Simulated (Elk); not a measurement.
# KI (Fm-3m): optical spectra by all-electron TDDFT kernels and BSE, part 2 of 2

Wanted: ε₂ and ε(0) of KI (Fm-3m) at five levels, with cost.

Elk 11.2.3 (patched build); PBE with a scissors shift, linear response and BSE, all-electron APW+lo. Known limits of the many-body steps: not at the basis limit; bindings not settled in the k mesh.

So far. Step 8 (Adiabatic LDA kernel): ε(0) = 2.46, tallest peak 3.85 at 7.81 eV. Step 10 (BSE): ε(0) = 2.40, tallest peak 7.02 at 5.76 eV; lowest state 4.969 eV.

## Step 11: BSE, triplet (no exchange term)

Level of this step: Bethe-Salpeter equation on PBE with a scissors shift, all-electron APW+lo (Elk).

File elk.in:

```
tasks
  185
  186
  187

xctype
  20

rgkmax
  8.5

gmaxvr
  18.0

lmaxapw
  10

lmaxo
  8

nxlo
  2

lorbcnd
  .true.

autolinengy
  .true.

tshift
  .false.

ngridk
  4 4 4

vkloff
  0.05 0.15 0.25

nempty
  10

swidth
  0.00551

scissor
  0.07013

gmaxrf
  2.5

wplot
  297 100 0
  0.0 0.5467

optcomp
  1 1
  2 2
  3 3

nvbse
  3

ncbse
  3

hxbse
  .false.

sppath
  './'

avec
  0.0000000000 6.6759772099 6.6759772099
  6.6759772099 0.0000000000 6.6759772099
  6.6759772099 6.6759772099 -0.0000000000

atoms
  2
  'K.in'
  1
  0.0000000000 0.0000000000 0.0000000000
  'I.in'
  1
  0.5000000000 0.5000000000 0.5000000000
```

Run with:

```bash
> OMP_NUM_THREADS=4 elk > log
```

Numbers of over 12 decimals in the logs are rounded to 6 here.

The program printed:

```text
┌─────────────────────────────────┐
│ Elk code version 11.2.3 started │
└─────────────────────────────────┘

Info(readinput): the functional depends on the density's gradient
 muffin-tin radial points multiplied by    2.00000
 (not where nrmtscf is given)

┌────────────────────┐
│ Current task : 185 │
└────────────────────┘

Info(writehmlbse): setting up BSE Hamiltonian matrix
Info(hmldbse): 1 of 64 k-points
Info(hmldbse): 2 of 64 k-points
[... further progress lines ...]

Info(writehmlbse): BSE Hamiltonian matrix written to HMLBSE.OUT

┌────────────────────┐
│ Current task : 186 │
└────────────────────┘
Info(writeevbse): diagonalising the BSE Hamiltonian matrix

Info(writeevbse):
 BSE eigenvectors and eigenvalues written to EVBSE.OUT
 BSE eigenvalues written to EIGVAL_BSE.OUT

┌────────────────────┐
│ Current task : 187 │
└────────────────────┘

Info(dielectric_bse):
 dielectric tensor written to EPSILON_BSE_ij.OUT
 for components
  i = 1, j = 1
  i = 2, j = 2
  i = 3, j = 3

┌──────────────────┐
│ Elk code stopped │
└──────────────────┘
```

Run time: 63 s. Hardware: 4 threads of Arm Neoverse V1, shared host; peak memory 0.23 GiB.

The lowest triplet lies at 4.908 eV; without spin-orbit coupling triplets are dark, so no spectrum is read.

## Step 12: BSE, no direct term

elk.in: that of step 11 with these lines changed.

```diff
@@ -65,3 +65,3 @@
 
-hxbse
+hdbse
   .false.
```

Run with:

```bash
> OMP_NUM_THREADS=4 elk > log
```

The program printed:

```text
┌─────────────────────────────────┐
│ Elk code version 11.2.3 started │
└─────────────────────────────────┘

Info(readinput): the functional depends on the density's gradient
 muffin-tin radial points multiplied by    2.00000
 (not where nrmtscf is given)

┌────────────────────┐
│ Current task : 185 │
└────────────────────┘

Info(writehmlbse): setting up BSE Hamiltonian matrix
Info(hmlxbse): 1 of 64 k-points
Info(hmlxbse): 2 of 64 k-points
[... further progress lines ...]

Info(writehmlbse): BSE Hamiltonian matrix written to HMLBSE.OUT

┌────────────────────┐
│ Current task : 186 │
└────────────────────┘
Info(writeevbse): diagonalising the BSE Hamiltonian matrix

Info(writeevbse):
 BSE eigenvectors and eigenvalues written to EVBSE.OUT
 BSE eigenvalues written to EIGVAL_BSE.OUT

┌────────────────────┐
│ Current task : 187 │
└────────────────────┘

Info(dielectric_bse):
 dielectric tensor written to EPSILON_BSE_ij.OUT
 for components
  i = 1, j = 1
  i = 2, j = 2
  i = 3, j = 3

┌──────────────────┐
│ Elk code stopped │
└──────────────────┘
```

It took 17 s on 4 threads; peak memory 0.23 GiB.

ε(0) = 2.01, tallest peak 7.01 at 10.62 eV; lowest state 5.976 eV.

## Step 13: BSE, fewer transitions

elk.in: that of step 12 with these lines changed.

```diff
@@ -60,9 +60,6 @@
 nvbse
-  3
+  2
 
 ncbse
-  3
-
-hdbse
-  .false.
+  2
```

Run with:

```bash
> OMP_NUM_THREADS=4 elk > log
```

The program printed:

```text
┌─────────────────────────────────┐
│ Elk code version 11.2.3 started │
└─────────────────────────────────┘

Info(readinput): the functional depends on the density's gradient
 muffin-tin radial points multiplied by    2.00000
 (not where nrmtscf is given)

┌────────────────────┐
│ Current task : 185 │
└────────────────────┘

Info(writehmlbse): setting up BSE Hamiltonian matrix
Info(hmlxbse): 1 of 64 k-points
Info(hmlxbse): 2 of 64 k-points
[... further progress lines ...]

Info(writehmlbse): BSE Hamiltonian matrix written to HMLBSE.OUT

┌────────────────────┐
│ Current task : 186 │
└────────────────────┘
Info(writeevbse): diagonalising the BSE Hamiltonian matrix

Info(writeevbse):
 BSE eigenvectors and eigenvalues written to EVBSE.OUT
 BSE eigenvalues written to EIGVAL_BSE.OUT

┌────────────────────┐
│ Current task : 187 │
└────────────────────┘

Info(dielectric_bse):
 dielectric tensor written to EPSILON_BSE_ij.OUT
 for components
  i = 1, j = 1
  i = 2, j = 2
  i = 3, j = 3

┌──────────────────┐
│ Elk code stopped │
└──────────────────┘
```

The job ended after 51 s (4 threads; peak memory 0.22 GiB).

ε(0) = 1.97, tallest peak 8.12 at 5.81 eV; lowest state 5.024 eV.

## Step 14: BSE, beyond Tamm-Dancoff

elk.in: that of step 13 with these lines changed.

```diff
@@ -60,6 +60,9 @@
 nvbse
-  2
+  3
 
 ncbse
-  2
+  3
+
+bsefull
+  .true.
```

Run with:

```bash
> OMP_NUM_THREADS=4 elk > log
```

The program printed:

```text
┌─────────────────────────────────┐
│ Elk code version 11.2.3 started │
└─────────────────────────────────┘

Info(readinput): the functional depends on the density's gradient
 muffin-tin radial points multiplied by    2.00000
 (not where nrmtscf is given)

┌────────────────────┐
│ Current task : 185 │
└────────────────────┘

Info(writehmlbse): setting up BSE Hamiltonian matrix
Info(hmlxbse): 1 of 64 k-points
Info(hmlxbse): 2 of 64 k-points
[... further progress lines ...]

Info(writehmlbse): BSE Hamiltonian matrix written to HMLBSE.OUT

┌────────────────────┐
│ Current task : 186 │
└────────────────────┘
Info(writeevbse): diagonalising the BSE Hamiltonian matrix

Info(writeevbse):
 BSE eigenvectors and eigenvalues written to EVBSE.OUT
 BSE eigenvalues written to EIGVAL_BSE.OUT

┌────────────────────┐
│ Current task : 187 │
└────────────────────┘

Info(dielectric_bse):
 dielectric tensor written to EPSILON_BSE_ij.OUT
 for components
  i = 1, j = 1
  i = 2, j = 2
  i = 3, j = 3

┌──────────────────┐
│ Elk code stopped │
└──────────────────┘
```

The job ended after 2.1 min (4 threads; peak memory 0.25 GiB; 8.3 min of CPU time).

ε(0) = 2.40, tallest peak 7.10 at 5.76 eV; lowest state 4.969 eV.

## Step 15: BSE, no conduction bands

elk.in: that of step 14 with these lines changed.

```diff
@@ -63,6 +63,3 @@
 ncbse
-  3
-
-bsefull
-  .true.
+  0
```

Run with:

```bash
> OMP_NUM_THREADS=4 elk > log
```

The program printed:

```text
┌─────────────────────────────────┐
│ Elk code version 11.2.3 started │
└─────────────────────────────────┘

Info(readinput): the functional depends on the density's gradient
 muffin-tin radial points multiplied by    2.00000
 (not where nrmtscf is given)

┌────────────────────┐
│ Current task : 185 │
└────────────────────┘

Error(genidxbse): invalid number of valence or conduction transition states : 3 0
```

It took 0.79 s on 4 threads; peak memory 0.17 GiB.

The run stopped with an error after 0.79 s.

The program's words: Error(genidxbse): invalid number of valence or conduction transition states : 3 0

The fault put into this input: no conduction bands.

## Step 16: The spectra together

All on the shifted 4×4×4 mesh, broadened by 0.15 eV. Times are wall times on 4 threads of Arm Neoverse V1, shared host, good to a factor of about two. BSE times leave out the screening step.

| level | ε(0) | tallest peak (eV) | height | lowest state (eV) | binding (eV) | time |
| --- | --- | --- | --- | --- | --- | --- |
| independent particles | 2.76 | 9.62 | 5.68 | - | - | 2.5 s |
| RPA with local fields | 2.37 | 8.11 | 3.60 | - | - | 9.1 s |
| bootstrap kernel | 2.76 | 7.01 | 6.35 | - | - | 9.1 s |
| adiabatic LDA kernel | 2.46 | 7.81 | 3.85 | - | - | 12 s |
| BSE | 2.40 | 5.76 | 7.02 | 4.969 | 1.001 | 76 s |
| BSE, triplet (no exchange term) | - | - | - | 4.908 | 1.062 | 63 s |
| BSE, no direct term | 2.01 | 10.62 | 7.01 | 5.976 | -0.006 | 17 s |
| BSE, fewer transitions | 1.97 | 5.81 | 8.12 | 5.024 | 0.946 | 51 s |
| BSE, beyond Tamm-Dancoff | 2.40 | 5.76 | 7.10 | 4.969 | 1.001 | 2.1 min |

## Step 17: Outcome

* PBE gap: 3.97 eV
* TB09 gap: 5.88 eV (loop not fully converged; the shift rests on it)
* lowest exciton, BSE: 4.97 eV (not settled in the k mesh)
* kernel nearest to BSE: bootstrap kernel

Judged by the weight under ε₂ up to 1 eV above the direct gap, bootstrap kernel comes nearest to BSE (39 % of it); the others hold 14 % (independent particles), 13 % (adiabatic LDA kernel) and 11 % (RPA with local fields). BSE puts the lowest exciton at 4.97 eV, 1.00 eV under the least direct gap on this mesh; one mesh cell's Coulomb term is 0.97 eV, so the binding is not shown settled. Local fields lower ε(0) from 2.76 to 2.37. BSE gives 2.40 from its narrow window of bands, against 2.01 without the direct term. No kernel puts its tallest peak under the direct gap; smaller peaks under it are not judged by this test. The variant «triplet (no exchange term)» moves the lowest state by −0.061 eV. The variant «no direct term» moves the lowest state by +1.007 eV. The variant «fewer transitions» moves the lowest state by +0.055 eV. The variant «beyond Tamm-Dancoff» moves the lowest state by under 1 meV. The mesh is coarse, so peak shapes are jagged and only trends between levels carry over. The shifted mesh breaks the symmetry, so axes that should agree can differ.

[Paths, hosts, dates, memory and timing lines, banners, echoed tables and standing remarks are left out of the program output.]

[Logs are printed without paths, hosts, clocks, repeated set-up lines and the standing remarks that a program may print on its own settings, such as how far it seeks lower states.]

[Runs of the session that timed out or met a known fault of the program may be left out.]

[Hosts, paths, dates, database ids (printed as entryN), source tags and the programs' standing remarks are cut or masked in the printed files.]
